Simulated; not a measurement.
# Bands by layer and vacuum level of monolayer ScCl3, part 2 of 2

How far below the vacuum do the levels of monolayer ScCl3 lie, and where along the normal do they sit?

DFT, PBEsol, plane-wave PAW, default files, scalar-relativistic.

So far, gap on the k-mesh (eV): step 2 (relaxing the atoms) 3.96.

**3. Bands by layer (continued)**

Sums over each group's atoms; left-over states aren't shared out by site. Site centres, by row:

| group | element | shell | occupied states | centre of occupied part (eV) | centre up to the window's top (eV) |
| --- | --- | --- | --- | --- | --- |
| layer 1 | Cl | 3s | 5.65 | -12.59 | -11.95 |
| layer 1 | Cl | 3p | 16.19 | -1.299 | -0.769 |
| layer 2 | Sc | 4s | 0.8973 | -8.168 | -2.807 |
| layer 2 | Sc | 3p | 11.84 | -26.37 | -26.37 |
| layer 2 | Sc | 3d | 3.181 | -3.001 | 3.603 |
| layer 3 | Cl | 3s | 5.65 | -12.59 | -11.95 |
| layer 3 | Cl | 3p | 16.19 | -1.299 | -0.769 |

Window up to 7.9 eV. Shell moments, by row:

| element | shell | occupied states an atom | centre of occupied part (eV) | rms width of occupied part (eV) | centre up to the window's top (eV) | rms width up to the window's top (eV) |
| --- | --- | --- | --- | --- | --- | --- |
| Cl | 3s | 1.883 | -12.59 | 1.813 | -11.95 | 3.869 |
| Cl | 3p | 5.398 | -1.299 | 1.696 | -0.769 | 2.429 |
| Sc | 4s | 0.4487 | -8.168 | 5.557 | -2.807 | 8.597 |
| Sc | 3p | 5.92 | -26.37 | 0.09015 | -26.37 | 0.09015 |
| Sc | 4p* | 0.1887 | -3.18 | 4.122 | 4.303 | 4.586 |
| Sc | 3d | 1.591 | -3.001 | 3.785 | 3.603 | 3.387 |

Table of broadened DOS, unweighted empty DOS by E, zero at the valence-band maximum; read off at these points:

E (eV), broadened DOS, unweighted empty DOS (states/eV/cell) and a bar:
```
    -0.97        0.0 
    -0.67        0.0 
    -0.37        0.0 
    -0.07        0.0 
     0.03        0.0 
     0.13        0.0 
     0.43        0.0 
     0.73        0.0 
     1.03        0.0 
     1.33        0.0 
     1.63        0.0 
     1.93        0.0 
     2.13        0.0 
     2.43        0.0 
     2.73        0.0 
     3.03        0.0 
     3.33        0.1 
     3.63        1.8 ####
     3.93        7.6 #################
     4.23       12.2 ############################
     4.33       12.8 #############################
     4.43       12.7 #############################
     4.73        8.1 ##################
     5.03        1.8 ####
     5.33        0.8 ##
     5.63        6.5 ###############
     5.93       13.2 ##############################
     6.23        5.7 #############
     6.43        1.4 ###
     6.73        0.1 
     7.03        0.5 #
     7.33        0.8 ##
```

The spectra weight each projected shell by its atomic cross section (Dirac–Hartree–Slater) and angular factor, for unpolarised light with the analyser at 90° from the beam. Broadening, on top of any smearing of the DOS itself: a Gaussian of 0.1 eV and a Lorentzian of 0.2 eV plus 0.08 times the binding energy (full widths), Fermi edge at 77 K. Each atom is damped by exp[−depth/(λ cos θ)], θ = 0° from the normal, λ from the universal curve. Curves are cut 10 eV under the photon energy, above any shell that the free atom's threshold puts out of reach, or at the lower edge of the window: 11.2 eV at 21.2 eV, 25.3 eV at 40.8 eV, 28 eV at 600 eV, 28 eV at 1486.7 eV and 28 eV at 9251.7 eV. A star in tables and legends marks shells that hold the states left over by the projection (0.4 % of the filled ones), a stand-in for orbitals that the files don't project on. Dipole terms alone, which is rough above 3 keV; no background, satellites or final-state effects.

Share of each shell in the spectrum's area (%), by photon energy:

| shell | 21.2 eV | 40.8 eV | 600 eV | 1486.7 eV | 9251.7 eV |
| --- | --- | --- | --- | --- | --- |
| Cl 3s | 0.0 | 23.2 | 23.7 | 37.2 | 74.2 |
| Cl 3p | 93.3 | 27.6 | 38.5 | 28.5 | 9.3 |
| Sc 3p | 0.0 | 0.0 | 36.4 | 33.4 | 15.3 |
| Sc 3d | 6.7 | 48.6 | 1.1 | 0.4 | 0.0 |

Regions along c: top from 10.0 to 14.4 Å, middle from 8.4 to 9.6 Å.

States with weight above 0.08 nearest the zero at K of the zone, within the window kept, -2.8 to 6.0 eV (levels that the program groups as degenerate share a row):

| E (eV) | weight, total | weight, top | weight, middle |
| --- | --- | --- | --- |
| -2.06 | 2.00 | 0.67 | 0.27 |
| -1.78 | 2.00 | 0.60 | 0.40 |
| -1.65 | 1.00 | 0.31 | 0.16 |
| -1.63 | 1.00 | 0.32 | 0.16 |
| -0.98 | 1.00 | 0.30 | 0.17 |
| -0.75 | 1.00 | 0.37 | 0.07 |
| -0.62 | 2.00 | 0.67 | 0.24 |
| -0.43 | 2.00 | 0.73 | 0.15 |
| -0.31 | 1.00 | 0.35 | 0.09 |
| -0.15 | 2.00 | 0.68 | 0.20 |

States with weight above 0.08 nearest the zero at Γ of the zone, within the window kept, -2.8 to 6.0 eV (levels that the program groups as degenerate share a row):

| E (eV) | weight, total | weight, top | weight, middle |
| --- | --- | --- | --- |
| -2.04 | 2.00 | 0.63 | 0.33 |
| -2.01 | 2.00 | 0.66 | 0.25 |
| -1.72 | 1.00 | 0.39 | 0.05 |
| -1.62 | 2.00 | 0.58 | 0.42 |
| -1.07 | 1.00 | 0.36 | 0.09 |
| -0.97 | 2.00 | 0.55 | 0.46 |
| -0.46 | 1.00 | 0.40 | 0.04 |
| -0.40 | 1.00 | 0.30 | 0.14 |
| -0.19 | 2.00 | 0.68 | 0.21 |
| -0.01 | 2.00 | 0.77 | 0.09 |

States with weight above 0.08 nearest the zero at M of the zone, within the window kept, -2.8 to 6.0 eV (levels that the program groups as degenerate share a row):

| E (eV) | weight, total | weight, top | weight, middle |
| --- | --- | --- | --- |
| -1.28 | 1.00 | 0.34 | 0.11 |
| -1.24 | 1.00 | 0.35 | 0.10 |
| -0.94 | 1.00 | 0.33 | 0.14 |
| -0.84 | 1.00 | 0.34 | 0.12 |
| -0.70 | 1.00 | 0.32 | 0.14 |
| -0.47 | 1.00 | 0.36 | 0.09 |
| -0.33 | 1.00 | 0.32 | 0.12 |
| -0.30 | 1.00 | 0.36 | 0.09 |
| -0.12 | 1.00 | 0.35 | 0.09 |
| 0.00 | 1.00 | 0.38 | 0.05 |

The largest force component on a free atom is 0.023 eV/Å, so the atoms are at rest for these settings too.

**4. Core holes**

One site of each element is chosen, so the run gives levels and no shifts between sites. Each chosen atom gets a core hole in a self-consistent pass of its own.

input.yaml

```yaml
crystal:
  lattice:
    - [6.3840000001, 0.0, 0.0]
    - [-3.1920000001, 5.5287061779, 0.0]
    - [0.0, 0.0, 17.91592]
  atoms:
    - { symbol: Cl, position: [1.0303996214, 0.3333262954, 0.578516558] }
    - { symbol: Cl, position: [0.302926674, -0.0303996214, 0.578516558] }
    - { symbol: Cl, position: [0.6666737046, 0.697073326, 0.578516558] }
    - { symbol: Sc, position: [0.3333333333, 0.6666666667, 0.5000133508] }
    - { symbol: Sc, position: [0.0, 0.0, 0.4999866492] }
    - { symbol: Cl, position: [0.3029337119, 0.3333403712, 0.421483442] }
    - { symbol: Cl, position: [1.0304066593, 0.6970662881, 0.421483442] }
    - { symbol: Cl, position: [0.6666596288, -0.0304066593, 0.421483442] }
kpoints:
  mp_grid: { grid: [6, 6, 1] }
scf:
  occupations: { method: fermi_dirac, width: 0.02 }
  n_extra_bands: 8
hamiltonian:
  xc: pbesol
  pseudopotentials: { kind: paw }
output:
  forces: true
  write_potential: true
  volumetric_format: []
  core_levels:
    shells: { Sc: "2p", Cl: "2p" }
    counted_from: conduction_bottom
    add_spin: always
```

Command:

```sh
$ dft run input.yaml --threads 4 --pin off --max-ram 8192MiB --backend cpu --events-out ev --progress --plain --runs-dir out
```

Wall time 44 s (4 threads of AMD EPYC 7B13 (Zen 3), shared host); peak memory 1.6 GiB; 2.8 min of CPU time.

Levels are total-energy differences with one electron taken from the core. The electron stays in the lowest empty state, so these are excitation energies, not binding energies. The hole's nearest image is 6.4 Å away.

| atom | region | shell | level (eV) | shift (eV) | j lines (eV) | doubts |
| --- | --- | --- | --- | --- | --- | --- |
| Cl1 | layer 1 | 2p | 199.51 | - | 200.59 / 198.97 | - |
| Sc4 | layer 2 | 2p | 399.39 | - | 402.39 / 397.88 | - |

Levels of p, d and f shells are means over their two j lines, weighted by degeneracy; the splitting comes from the atom's own solve. 

**5. Maps in the surface zone**

Analysers record intensity over the zone at fixed energy, so the same weights are taken on a square grid of wave vectors.

input.yaml, the sections that differ from step 4:

```yaml
scf:
  occupations: { method: fermi_dirac, width: 0.02 }
  n_extra_bands: 13
output:
  forces: true
  write_potential: true
  volumetric_format: []
  eigenstates:
    kpoints:
      - [0.2836882, -0.2621883, 0.0]
      - [0.3433808, -0.2920347, 0.0]
      - [0.4030735, -0.321881, 0.0]
      - [0.4627661, -0.3517273, 0.0]
      - [-0.4775412, -0.3815736, 0.0]
      - [-0.4178486, -0.41142, 0.0]
      # [... 305 more points ...]
      - [-0.0596927, 0.0298463, 0.0]
      - [0.0, 0.0, 0.0]
    e_range: [-3.0, 1.5]
    unfold:
      supercell_matrix: [[1, 0, 0], [0, 1, 0], [0, 0, 1]]
      layers:
        axis: 3
        edges: [0.198218, 0.441109, 0.46651, 0.53349, 0.558891, 0.801781]
# crystal, kpoints, hamiltonian: as in step 4
```

Elapsed: 86 s, on 4 threads; peak memory 4.7 GiB; 5.6 min of CPU time.

A(k, E = -0.30 eV), top over kx and ky. Zero: valence-band maximum; centre [0, 0, 0]; axes [1, 0, 0], [0, 1, 0].

Ten even steps from '0' (2.10 eV⁻¹) to '9' (2.98 eV⁻¹):
```
1012456895210125986542101
4334678885322235888764334
6789987775433345777899876
6677887785332335877887766
2123567895211125987653212
0002355796200026975532000
0012333488300038843332100
1122321158521258511232211
4233210026766676200123324
7543210026766676200123457
9765311147532357410135679
8887654576311136754567888
7789998775210125778999877
8887654576311136754567888
9765310147532357411135679
7543210026766676200123457
4233210026766676200123324
1122321158521258511232211
0012333488300038843332100
0002355796200026975532000
2123567895211125987653212
6677887785332335877887766
6789987775433345777899876
4334678885322235888764334
1012456895210125986542101
```
Columns: kx (Å⁻¹) from -0.705 to 0.705; rows upwards: ky (Å⁻¹) from -0.705 to 0.705.

Levels are drawn here with a half width of 0.15 eV, so heights of A(k,E) don't compare between steps with other widths.

In the map at -0.30 eV the intensity peaks 0.47 Å⁻¹ from the map's centre (the map runs past the first zone), and 100 % of the points pass 30 % of that peak; the grid step of 0.06 Å⁻¹ is coarse against sharp contours.

**6. Another try**

In this try the input is made faulty on purpose, to show what that does.

This step: DFT, PBEsol, plane-wave PAW, default files, scalar-relativistic; changed: crystal.atoms[0].position = [0.0, 0.0, 0.49998665], scf.max_iter = 75.

input.yaml

```yaml
crystal:
  lattice:
    - [6.3840000001, 0.0, 0.0]
    - [-3.1920000001, 5.5287061779, 0.0]
    - [0.0, 0.0, 17.91592]
  atoms:
    - { symbol: Cl, position: [0.0, 0.0, 0.49998665] }
    - { symbol: Cl, position: [0.302926674, -0.0303996214, 0.578516558] }
    - { symbol: Cl, position: [0.6666737046, 0.697073326, 0.578516558] }
    - { symbol: Sc, position: [0.3333333333, 0.6666666667, 0.5000133508] }
    - { symbol: Sc, position: [0.0, 0.0, 0.4999866492] }
    - { symbol: Cl, position: [0.3029337119, 0.3333403712, 0.421483442] }
    - { symbol: Cl, position: [1.0304066593, 0.6970662881, 0.421483442] }
    - { symbol: Cl, position: [0.6666596288, -0.0304066593, 0.421483442] }
kpoints:
  mp_grid: { grid: [6, 6, 1] }
scf:
  occupations: { method: fermi_dirac, width: 0.02 }
  n_extra_bands: 13
  max_iter: 75
hamiltonian:
  xc: pbesol
  pseudopotentials: { kind: paw }
output:
  forces: true
  write_potential: true
  volumetric_format: []
  dos:
    projected: true
    de: 0.05
    e_range: [-30, 12]
    method: { smearing: { sigma: 0.12, scheme: gaussian } }
```

Elapsed: 0.04 s, on 4 threads; peak memory 0.044 GiB.

The run ended with an error.

The program's message: “Error: atoms 0 (Cl) and 4 (Sc) coincide: fractional positions [0.0, 0.0, 0.49998665] and [0.0, 0.0, 0.4999866492] are 1.43e-8 Å apart, within the symmetry tolerance 1e-5 (fractional) on every axis — r …”

The change that led to it: crystal.atoms[0].position = [0.0, 0.0, 0.49998665].

**7. Summary of results**

```json
{"ionisation potential": "8.15 eV", "electron affinity (Kohn–Sham)": "4.21 eV"}
```

In words: The valence top of monolayer ScCl3 lies 8.15 eV below the vacuum and the lowest empty level 4.21 eV. The gap on the path is nearly direct (the least direct gap, at M, is within 0.03 eV). At 21.2 eV the valence spectrum has its highest listed peaks within 10.8 eV at 0.2 eV (Cl 3p) and 1.9 eV (Cl 3p). At 1486.7 eV the valence spectrum has its highest listed peaks within 13 eV at 0.2 eV (Cl 3p), 1.9 eV (Cl 3p) and 12.7 eV (Cl 3s). The shell named is the one with most of the intensity, cross sections included, not always the one with most states there. In the main run, from 1486.7 eV towards hard X-rays the Cl 3s share grows by 37 points, as its cross section falls more slowly with photon energy than those of the shells it gains on. The in-plane lattice is the parent's, not this functional's own, and band edges are sensitive to such strain. The affinity uses the Kohn–Sham gap, which is too small, so the true affinity is lower and the true ionisation potential usually higher.

[Logs are printed without paths, hosts, clocks, repeated set-up lines and the standing remarks that a program may print on its own settings, such as how far it seeks lower states.]

[Hosts, paths, dates, database ids (printed as entryN), source tags and the programs' standing remarks are cut or masked in the printed files.]

[Maps of the electrostatic potential energy from the program leave out the sawtooth potential of an applied field or a dipole correction, so their vacuum need not be flat; work functions include it.]
